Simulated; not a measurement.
# LuAsO4 (I4_1/amd): V_O-H, q = 0, part 2 of 3

Wanted: the geometry of V_O-H at charge 0 in LuAsO4 (I4_1/amd), and the states that it brings. We take a cell of 24 host atoms with 1 O taken out and 1 H put in.

Plane-wave PAW DFT, LDA; relaxation and single points of a defect supercell.

So far. Step 2 (Relaxation, LDA): Neighbours of the added atoms: H24: As5 1.88, Lu2 2.23, O22 2.30 Å.

## (3) Single point

Level of this step: plane-wave PAW DFT, LDA; single point of a neutral defect supercell on the structure relaxed with LDA; PAW set soft_1.

Defect states can disperse in a cell of this size, so the energy is taken again at a 2×2×2 shifted mesh, on the relaxed structure. This run also reports how far each state near the gap is spread, and the spin density at the nuclei.

The sampling is now a 2×2×2 shifted mesh.

q0_M1.point/input.yaml

```yaml
crystal:
  checkpoint: "../q0_M1.relax.run"
  host: checkpoint
basis:
  ecutwfc: 420
  xc_grid: 2
hamiltonian:
  xc: lda
  pseudopotentials: { kind: paw, paw: { folder: soft_1 }, xc_functional: pbe }
kpoints:
  mp_grid: { grid: [2, 2, 2], shift: [0.5, 0.5, 0.5] }
magnetization:
  spin_polarized: true
  initial_magnetization: 1
  spin_locking: { lock_magnetization: hard }
scf:
  occupations: { method: fermi_dirac, width: 0.01 }
  max_iter: 60
output:
  forces: true
  eigenvalues: true
  charged_corrections:
    epsilon: [3.56, 3.56, 4.07]
    static_epsilon: [9.12, 9.12, 10.4]
    defect_position: [0.183945, 0.5, 0.56996]
  eigenstates: { localisation: true }
  populations: true
  efg: {}
  band_densities: [{ bands: [v1, v1] }, { bands: [c1, c1] }]
  write_density: true
  write_potential: true
  volumetric_format: npy
  elf: true
checkpoint:
  write: "../q0_M1.point.run"
  compress: false
  write_wavefunctions: false
  write_every: 100000
```

The run is started by

```
> dft run input.yaml --threads 4 --pin off --max-ram 15073MiB --backend cpu --events-out ev --progress --plain --runs-dir out
```

Numbers of over 12 decimals in the logs are rounded to 6 here.

The program printed:

```text
[...]
crystal.checkpoint: the structure is that of <dir>, a `relax` run, at its step 13: its result, under lda at a charge of 0 e; 24 atoms read, 1 with a starting moment; this run starts in the magnetic order that was found there; [...]
Lu: projections on atomic orbitals take those of the free atom [Kr 4d10] 4f14 5s2 5p6 5d1 6s2, of charge +0.00 (hamiltonian.pseudopotentials.projection_atoms); the dataset's partial waves leave at most 4.6e-5 of an orbital's norm unspanned inside its sphere
Lu: output.efg is read without spin–orbit coupling, which moves field gradients at and beside such atoms by some per cent and up to a factor of two; PAW files take it under magnetization.noncollinear and magnetization.spin_orbit
[...]
Crystal: 24 atoms, lattice volume = 291.127 Å³
Basis set: ecut = 420 eV, 5713 PW (Γ), exchange–correlation on 96×96×90 points (8 copies of the dense FFT grid, shifted against one another)
Bands: 152, of which v1, the nominal top of the filled ones, is band 126 counted from 1 (125 counted from 0)
Symmetry: 1 space group operations
[...]
k-points: 4 of 8 (time reversal used)
[...]
Starting moments: Σ|m| = 1 μB on 1 of 24 sites
[...]
SCF iter   1: F=—  HF=-85453.108632 eV  |F-HF|=—  |Δ(HF+E_count)|=         —  Δρ=5.88e-2 (↑5.72e-2 ↓5.88e-2)  dr2=7.39e1  dr2_m=1.98e-1  M=1.000 μB ∫|m|=1.020 μB  β_m=0.30  ethr=3.10e-3  ⟨swp⟩=5.0  Hψ=4912  notcnv=0  defer=54
[...]
SCF iter  15: F=-85428.874034 eV  HF=-85428.874034 eV  |F-HF|=2.05e-8  |Δ(HF+E_count)|=   1.50e-8  Δρ=1.40e-6 (↑1.34e-6 ↓1.40e-6)  dr2=3.36e-8  dr2_m=2.54e-11  M=1.000 μB ∫|m|=1.037 μB  ethr=3.98e-11  ⟨swp⟩=23.0  Hψ=14769  notcnv=0
SCF 1 converged in 15 iterations: F = -85428.874034 eV  dr2 = 3.36e-8
[...]
SCF converged after 15 iterations
Stability checked in part: among states of this total moment the steps that led to this state did not find it unstable. No probe was made; neither looks for a lower state of another moment (fixed_total_moment; see scf.lower_state_search)
Magnetization: 1.0000 μB (126.0000 up, 125.0000 down)
Absolute magnetization: 1.0314 μB (∫|ρ↑−ρ↓|, with the PAW one-centre terms)
[...]
Per-site moments (μB) at R_I (Å): [(0.00413488, 0.905787), (0.018340, 0.899843), (0.011293, 0.905361), [... 21 left out ...]
Free energy (F): -85428.874034 eV
[...]
Internal energy: -85428.874034 eV  (E = F + TS)
E sigma→0 (E₀):  -85428.874034 eV
Fermi energy:    11.013917 (↑ 11.867351, ↓ 9.766660) eV
[...]
--- Forces (eV/Å), atoms counted from 1 ---
  atom   1  Lu     0.03842691    -0.02451576    -0.03774740
  atom   2  Lu     0.03746239    -0.03656263    -0.01667037
  atom   3  Lu     0.01154787    -0.00963751    -0.02185562
  [... 1 atom left out ...]
  atom   5  As     0.01536830     0.00113075     0.06050773
  [... 4 atoms left out ...]
  atom  10  O     -0.01461013     0.00307695    -0.02086064
  [... 1 atom left out ...]
  atom  12  O     -0.00573978    -0.00570696    -0.00291662
  [... 1 atom left out ...]
  atom  14  O     -0.02537927    -0.00014731     0.01789846
  atom  15  O     -0.01223291    -0.00370687     0.01463209
  [... 2 atoms left out ...]
  atom  18  O     -0.03811881     0.01353876     0.03071115
  [... 3 atoms left out ...]
  atom  22  O      0.00951568     0.00677949    -0.01880783
  [... 1 atom left out ...]
  atom  24  H     -0.00209791    -0.01176184     0.00859268
  max |Σ_I F_I| component: 5.99e-5 eV/Å
--- PAW observables at the nuclei: V_zz in 10²¹ V/m², potentials from the cell's mean, atoms counted from 1 ---
  [... 2 lines on atoms farther from the defect left out ...]
  atom   2  Lu V_zz =   +13.681483   η = 0.2065   by run symmetry: allowed
            electrostatic potential = -13871.605487 V   contact ρ = 7953711.349479 e/Å³   contact ρ_s (e/Å³): all electrons +1.908930, valence +1.930442
  atom   3  Lu V_zz =   +10.723635   η = 0.5048   by run symmetry: allowed
[...]
atom   5  As V_zz =   -10.872813   η = 0.2784   by run symmetry: allowed
[...]
atom  10  O  V_zz =   +11.913138   η = 0.0748   by run symmetry: allowed
[...]
atom  12  O  V_zz =   +10.126151   η = 0.1881   by run symmetry: allowed
[...]
atom  14  O  V_zz =   +12.040839   η = 0.1647   by run symmetry: allowed
[...]
atom  15  O  V_zz =   +11.932357   η = 0.0857   by run symmetry: allowed
[...]
atom  18  O  V_zz =   +10.486705   η = 0.1519   by run symmetry: allowed
[...]
atom  22  O  V_zz =   +12.813067   η = 0.1588   by run symmetry: allowed
[...]
atom  24  H  V_zz =    +0.397000   η = 0.7765   by run symmetry: allowed
[...]
--- Band table (eV; the first three rows and the last of 8) ---
[...]
[... further k-points left out ...]
--- Löwdin populations: 24 sites ---
  site symbol       q [e]    m [muB]
     0     Lu     24.0248     0.0115
     1     Lu     24.0399     0.0620
     2     Lu     24.0752     0.0437
  [... 1 atom left out ...]
     4     As     13.6482     0.2988
  [... 4 atoms left out ...]
     9      O      6.6499     0.0075
  [... 1 atom left out ...]
    11      O      6.6316     0.0333
  [... 1 atom left out ...]
    13      O      6.6615     0.0031
    14      O      6.6473     0.0037
  [... 2 atoms left out ...]
    17      O      6.6412     0.0510
  [... 3 atoms left out ...]
    21      O      6.6502     0.0102
  [... 1 atom left out ...]
    23      H      1.1126     0.2510
  spilling = 0.004404 (of n_electrons = 251.000000)
--- Band densities, each state counted as filled ---
  window                                       electrons  max residual (eV)  cut levels
  bands: [v1, v1]                    1.000000 + 1.000000             4.9e-4           0
  bands: [c1, c1]                    1.000000 + 1.000000             5.0e-4           0
```

Elapsed: 37 s, on 4 threads of Arm Neoverse V2, shared host; peak memory 1.2 GiB; 2.2 min of CPU time.

Under LDA at a 2×2×2 shifted mesh the largest force component on this structure is 0.06 eV/Å.

States next to the filling edge at the first k-point, on the run's own zero (eigenstates.tsv). The participation number counts the atoms that a state is spread over, of 24; bands count from 0.

```
spin  band  energy (eV)  occupation  participation  largest share on  share
down   119        7.792        1.00           18.0               O12   0.08
down   120        7.865        1.00           15.1               O22   0.11
down   121        7.947        1.00           14.4               O12   0.13
down   122        7.996        1.00           10.4               O20   0.22
down   123        8.125        1.00            6.8               O18   0.34
down   124        8.214        1.00            7.9               O20   0.26
down   125       11.318        0.00            5.9               H24   0.28
down   126       13.199        0.00           13.8               As8   0.14
down   127       13.438        0.00           17.1               As7   0.13
down   128       14.021        0.00           17.1               As6   0.12
down   129       14.194        0.00           14.8               As5   0.15
  up   120        7.837        1.00           14.4               O23   0.13
  up   121        7.883        1.00           13.9               O20   0.13
  up   122        7.929        1.00           14.3               O12   0.11
  up   123        8.050        1.00            7.7               O18   0.30
  up   124        8.154        1.00            9.0               O20   0.19
  up   125       10.706        1.00            5.7               H24   0.27
  up   126       13.151        0.00           13.1               As8   0.16
  up   127       13.396        0.00           17.2               As7   0.12
  up   128       13.973        0.00           19.0               As6   0.10
  up   129       14.099        0.00           17.0               As7   0.11
  up   130       14.552        0.00           11.9               As5   0.14
```

Under LDA at the first k-point of a 2×2×2 shifted mesh, the highest filled state is spin up, spread over 6 of 24 atoms, and the lowest empty one, 0.61 eV above it, is spin down, spread over 6 of 24 atoms.

Valence electrons by atom (Löwdin), nearest atoms first, with the excess over far atoms of the same element, which can also hold differences between inequivalent host sites (the log counts sites from 0):

```
atom  distance from the centre (Å)  electrons  excess
 H24                          0.43      1.113       -
 As5                          1.58     13.648   0.548
 Lu2                          2.36     24.040   0.022
 O12                          2.42      6.632  -0.016
 Lu3                          2.44     24.075   0.058
 O22                          2.53      6.650   0.003
 O18                          2.81      6.641  -0.006
 O15                          2.86      6.647   0.000
```

The largest moments in the atoms' spheres: H24 0.21, O20 0.14, As5 0.08, O18 0.05, O12 0.03, Lu2 0.02 μB.

Contact couplings A = (2/3) μ0 ge μB gN μN ρs / (2S h), for each element's most abundant magnetic isotope:

```
atom  isotope  distance from the centre (Å)  contact spin density (e/Å³)  A (MHz)
 As5     75As                          1.58                         26.8   3054.5
 H24       1H                          0.43                        0.740    490.1
 Lu2    175Lu                          2.36                         1.91    144.4
 As8     75As                          3.38                         1.19    135.2
 Lu3    175Lu                          2.44                        0.836     63.2
 O20      17O                          3.08                        0.646    -58.0
 O22      17O                          2.53                        0.443    -39.8
 O12      17O                          2.42                        0.304    -27.3
 O18      17O                          2.81                        0.274    -24.6
 As7     75As                          3.66                        0.170     19.4
```

Spin density in the ac plane at fractional y = 0.500, through the centre, with atoms of Lu and As and O and H within 0.45 Å of it.

Ten even steps from '0' (-0.02 e/Å³) to '9' (0.16 e/Å³), each cell a mean:
```
1111111111111111111
1122111111111111111
1354211111111111111
0385211111111111111
0274111111111111111
3441111111111111211
1112332111111112531
1127963211111123321
1138963211122112111
1234542111111111111
1122221111111111111
1111111111111111111
1111112111111111111
1111112111111111112
1111111111111111111
1111111111111111111
1111111111111111111
```
Columns run along a (6.9 Å), rows up along c (6.2 Å). Atoms in or near the plane, at fractional coordinates: Lu at (0.52, 0.50), Lu at (0.99, 0.24), As at (0.02, 0.75), As at (0.49, 0.00), O at (0.83, 0.56), O at (0.68, 0.18), O at (0.31, 0.18), H at (0.20, 0.53).

Valence density in the ac plane at fractional y = 0.500, through the centre, with atoms of Lu and As and O and H within 0.45 Å of it. It is the smooth field of the valence electrons, not physical close to the nuclei.

Values in e/Å³, 9 rows by 16 columns, each cell a mean:
```
 0  0  0  0  0  0  1  8 10  1  0  0  0  0  0  0
11  4  1  0  0  0  0  0  0  0  0  0  0  0  0  3
18  7  1  0  0  0  0  0  0  0  0  0  0  1  1  4
 1  1  1  0  0  0  1  4  8  4  1  1  3  6  3  1
 0  0  0  1  0  0  1 13 32 15  2  0  2  3  2  1
 3  1  0  0  0  0  0  2  4  2  1  0  0  0  1  2
27  6  1  1  2  3  1  0  0  1  2  2  1  0  4 23
10  2  0  1  4  5  2  1  1  2  5  5  2  0  2  8
 0  0  0  0  1  1  2 14 17  3  1  1  0  0  0  0
```
Columns run along a (6.9 Å), rows up along c (6.2 Å). Atoms in or near the plane, at fractional coordinates: Lu at (0.52, 0.50), Lu at (0.99, 0.24), As at (0.02, 0.75), As at (0.49, 0.00), O at (0.83, 0.56), O at (0.68, 0.18), O at (0.31, 0.18), H at (0.20, 0.53).

ELF in the ac plane at fractional y = 0.500, through the centre, with atoms of Lu and As and O and H within 0.45 Å of it. It is the smooth field of the valence electrons, not physical close to the nuclei.

Ten even steps from '_' (0.20 × 1e-1) to '@' (9.86 × 1e-1), each cell a mean:
```
......____..::--::__..--::..________..
::----::____..::--::----..________..::
::--++++::____..::::::..________..::--
__::**##==______......________..::--::
__::**##==________________..--++++==::
--++##**++::______::::..__--######**==
--++**%%%%##....++####**..==%%**++##++
::--##@@@@%%::--##%%%%%%==--##**++##++
__..**@@@@##..==%%%%##%%++..**##%%##--
..__::****--__::##%%%%##--__--++++--..
**==........::..::++++--....__....::++
%%##--__--**##++..__..::****==__::##%%
##%%==::**####%%==..::##%%####----%%%%
%%%%----%%**==##++::--##++++%%==::##%%
##++..--%%##++##++--==##****%%++..==##
::..__::**####**==::--**######--____::
________::--====..__..==++==--..______
```
Columns run along a (6.9 Å), rows up along c (6.2 Å). Atoms in or near the plane, at fractional coordinates: Lu at (0.52, 0.50), Lu at (0.99, 0.24), As at (0.02, 0.75), As at (0.49, 0.00), O at (0.83, 0.56), O at (0.68, 0.18), O at (0.31, 0.18), H at (0.20, 0.53).

(Part 2 of 3 ends here.)

[Logs are printed without paths, hosts, clocks, repeated set-up lines and the standing remarks that a program may print on its own settings, such as how far it seeks lower states.]

[Hosts, paths, dates, database ids (printed as entryN), source tags and the programs' standing remarks are cut or masked in the printed files.]

[A defect's name tells the site on which it was built; relaxed atoms can leave that site.]

[For some hosts the program warned that the k-mesh of the response run may be too coarse for force constants and the static dielectric constant; such warnings are not shown here.]
